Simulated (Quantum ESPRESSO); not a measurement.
# The valence band of TiS2 as photoemission sees it, part 3 of 3

Aim: the valence spectrum of TiS2 from He I to hard X-rays, and which orbitals make each feature.

Quantum ESPRESSO 7.5; DFT, PBE, plane waves, ultrasoft GBRV pseudopotentials, scalar-relativistic (the session's first sound run).

So far. Step 17 (Another Hubbard U: bands): On this path the gap is indirect, 1.37 eV, with the valence top at Γ and the conduction bottom at L. The least direct gap is 1.74 eV. Step 18 (Other settings: self-consistent run: diagonalization = …): Against step 2 (now other solver), the free energy stays within 0.05 meV an atom and the pressure goes from 0.416 GPa to 0.385 GPa. The two runs end at the same energy.

The database entry behind the starting cell is an old determination (1949), so it need not match the best structure at ambient conditions.

**20. Projected DOS and spectra: diagonalization = "rmm-davidson" (continued)**

The DOS has structure finer than the step of the table below, so its rows give means over 1 eV, whole bins alone (the curve runs from -15.4 to 9.17 eV). Peaks (eV: height): total -11.9: 6.72, -2.7: 8.12, 1.6: 6.34, 3.2: 3.93; S 3p -4.3: 3.13, -2.7: 5.31, -1.4: 2.53, 3.3: 1.42; Ti 3d -2.7: 2.56, 0.7: 2.54, 1.6: 5.45, 3.1: 2.35; S 3s -11.9: 6.23; Ti 4s -13.1: 0.204, 7.3: 0.385, 7.9: 0.369, 8.5: 0.462.

* holds the states left over by the projection beside any projected weight of its own. The DOS by E, zero at the Fermi level; means over each step; values in states/eV/cell:

```
E (eV)   total     S 3p    Ti 3d     S 3s    Ti 4s   Ti 4p*
   -14  0.0748   9.2e-4   2.0e-5   0.0499   0.0239   8.0e-5
   -13   0.841   0.0261  0.00500    0.637    0.169  0.00379
   -12    3.08   0.0524    0.124     2.81   0.0761   0.0180
   -11  8.7e-6        0        0   8.2e-6        0        0
   -10       0        0        0        0        0        0
    -9       0        0        0        0        0        0
    -8       0        0        0        0        0        0
    -7       0        0        0        0        0        0
    -6  6.1e-4   4.5e-4   7.3e-5   7.6e-6   7.9e-5   4.7e-6
    -5    1.24    0.936    0.154   0.0262    0.112   0.0159
    -4    2.53     1.99    0.337   0.0677   0.0915   0.0476
    -3    3.87     2.67     1.02   0.0544   0.0475   0.0742
    -2    2.57     2.03    0.420   0.0483   0.0214   0.0524
    -1    1.58     1.31    0.218   0.0161  0.00354   0.0318
     0   0.831    0.272    0.503  0.00815  0.00562   0.0417
     1    2.69    0.429     2.14   0.0124   0.0114    0.101
     2    2.69    0.342     2.28  0.00597   0.0216   0.0429
     3    2.52    0.837     1.51   0.0438  0.00405    0.124
     4    1.48    0.487    0.898   0.0389  0.00729   0.0511
     5  4.7e-4   1.3e-5   1.2e-5        0   1.5e-5   4.3e-4
     6   0.258  0.00785  0.00485  0.00175   0.0137    0.230
     7    1.59   0.0913   0.0318   0.0236    0.237     1.20
     8    2.17    0.121   0.0507   0.0528    0.333     1.62
```

Side by side:

```
                               quantity  this run  base run  difference
DOS at the Fermi level (states/eV/cell)    0.4304    0.4293     0.00110
```

**21. Other settings: self-consistent run**

This step: DFT, PBE, plane waves, ultrasoft GBRV pseudopotentials, scalar-relativistic; changed: smearing = "mp", degauss = 0.01029, mixing_beta = 0.1, mixing_mode = "plain" (Quantum ESPRESSO 7.5).

scf.in

```
&control
  calculation = 'scf'
  prefix = 'pes'
  outdir = './tmp'
  pseudo_dir = './pp'
  tprnfor = .true.
  tstress = .true.
/
&system
  ibrav = 0
  nat = 3
  ntyp = 2
  ecutwfc = 40.0
  ecutrho = 200.0
  occupations = 'smearing'
  nbnd = 22
  smearing = 'mp'
  degauss = 0.01029
/
&electrons
  conv_thr = 1.8e-08
  mixing_beta = 0.1
  electron_maxstep = 120
  mixing_mode = 'plain'
  mixing_ndim = 4
/
ATOMIC_SPECIES
Ti 47.8670 ti_pbe_v1.4.uspp.F.UPF
S 32.0600 s_pbe_v1.4.uspp.F.UPF
CELL_PARAMETERS angstrom
 3.412000000 0.000000000 0.000000000
 -1.706000000 2.954878678 0.000000000
 0.000000000 0.000000000 5.695000000
ATOMIC_POSITIONS crystal
Ti 0.000000000 0.000000000 0.000000000
S 0.666666667 0.333333333 0.750000000
S 0.333333333 0.666666667 0.250000000
K_POINTS automatic
12 12 6 0 0 0
```

On the command line:

```
$ OMP_NUM_THREADS=1 mpirun -n 4 pw.x -nk 4 -in scf.in > scf.out
```

Run time: 14 s. Hardware: 4 MPI ranks of Intel Xeon Platinum 8488C (Sapphire Rapids), shared host.

Numbers from this step:

- free energy: -2282.1042 eV
- Fermi energy: 7.819 eV
- pressure: 0.386 GPa

Against step 2, the free energy moves by +0.1 meV an atom and the pressure goes from 0.416 GPa to 0.386 GPa.

**22. Other settings: levels for the DOS**

nscf.in

```
&control
  calculation = 'nscf'
  prefix = 'pes'
  outdir = './tmp'
  pseudo_dir = './pp'
  verbosity = 'high'
/
&system
  ibrav = 0
  nat = 3
  ntyp = 2
  ecutwfc = 40.0
  ecutrho = 200.0
  occupations = 'smearing'
  nbnd = 22
  smearing = 'mp'
  degauss = 0.01029
/
&electrons
  conv_thr = 1.8e-08
  mixing_beta = 0.1
  electron_maxstep = 120
  mixing_mode = 'plain'
  diago_full_acc = .true.
  mixing_ndim = 4
/
ATOMIC_SPECIES
Ti 47.8670 ti_pbe_v1.4.uspp.F.UPF
S 32.0600 s_pbe_v1.4.uspp.F.UPF
CELL_PARAMETERS angstrom
 3.412000000 0.000000000 0.000000000
 -1.706000000 2.954878678 0.000000000
 0.000000000 0.000000000 5.695000000
ATOMIC_POSITIONS crystal
Ti 0.000000000 0.000000000 0.000000000
S 0.666666667 0.333333333 0.750000000
S 0.333333333 0.666666667 0.250000000
K_POINTS automatic
12 12 8 0 0 0
```

On the command line:

```
$ OMP_NUM_THREADS=1 mpirun -n 4 pw.x -nk 4 -in nscf.in > nscf.out
```

It took 12 s on 4 MPI ranks.

This step gave:

- Fermi energy: 7.816 eV

**23. Projected DOS and spectra**

projwfc.in

```
&projwfc
  prefix = 'pes'
  outdir = './tmp'
  filpdos = 'pes'
  ngauss = 0
  degauss = 0.00735
  DeltaE = 0.05
  Emin = -20.18
  Emax = 19.82
/
```

On the command line:

```
$ OMP_NUM_THREADS=1 mpirun -n 4 projwfc.x -nk 4 -in projwfc.in > projwfc.out
```

The job ended after 1.6 s (4 MPI ranks).

This step gave:

```
share of occupied states in no projected shell : 0.0114 of the occupied states in the window
DOS at the Fermi level                         : 0.438 states/eV/cell
```

Side by side:

```
                               quantity  this run  base run  difference
DOS at the Fermi level (states/eV/cell)     0.438    0.4293     0.00870
```

**24. Summary of results**

```yaml
least_gap_on_the_mesh_and_the_path: under 0.05 eV or none
strongest_listed_peak_within_13_ev_of_the_zero_at_1486p7_ev: 12.1 eV binding, mostly S 3s
strongest_listed_peak_within_13_ev_of_the_zero_at_21p2_ev: 2.7 eV binding, mostly S 3p
ti_3d_centre_of_the_filled_part: -3.31 eV (2.3 states an atom)
pbe: no clear gap, highest Al Kα peak within 13 eV at 12.1 eV (S 3s)
u: gap 0.53 eV, highest Al Kα peak within 13 eV at 12.0 eV (S 3s)
pbesol: no clear gap, highest Al Kα peak within 13 eV at 11.9 eV (S 3s)
another_hubbard_u: gap 1.37 eV, highest Al Kα peak within 13 eV at 12.1 eV (S 3s)
other_settings: no clear gap, highest Al Kα peak within 13 eV at 12.1 eV (S 3s)
other_settings_2: no clear gap, highest Al Kα peak within 13 eV at 12.1 eV (S 3s)
```

**Reading.** TiS2 is without a gap at the base level, and its valence spectrum changes with photon energy as the shells' cross sections do. At 21.2 eV the valence spectrum has its highest listed peaks within 10.6 eV at 1.7 eV (S 3p), 2.7 eV (S 3p) and 4.3 eV (S 3p). At 1486.7 eV the valence spectrum has its highest listed peak within 13 eV at 12.1 eV (S 3s). The shell named is the one with most of the intensity, cross sections included, not always the one with most states there. In the main run, from 1486.7 eV towards hard X-rays the S 3s share grows by 22 points, as its cross section falls more slowly with photon energy than those of the shells it gains on. At 21.2 eV the area is led by S 3p (81 %), at 5950 eV by S 3s (88 %), a shell that the model's window at 21.2 eV leaves out. Kohn–Sham levels aren't quasiparticle energies, so peak positions are approximate. Each run has its own recipe for the spectra (widths, photon energies, in some runs the light), so peak heights and places can differ between runs for that reason too. The run has no spin polarisation and ends without a clear gap; a semilocal functional can close a small gap by letting bands overlap.

[Logs are printed without paths, hosts, clocks, repeated set-up lines and the standing remarks that a program may print on its own settings, such as how far it seeks lower states.]

[Hosts, paths, dates, database ids (printed as entryN), source tags and the programs' standing remarks are cut or masked in the printed files.]

[Maps of the electrostatic potential energy from the unnamed code leave out the sawtooth potential of an applied field or a dipole correction, so their vacuum need not be flat; work functions include it.]

[Peak lists hold at most the 14 tallest peaks of each spectrum; further lines can be left out.]
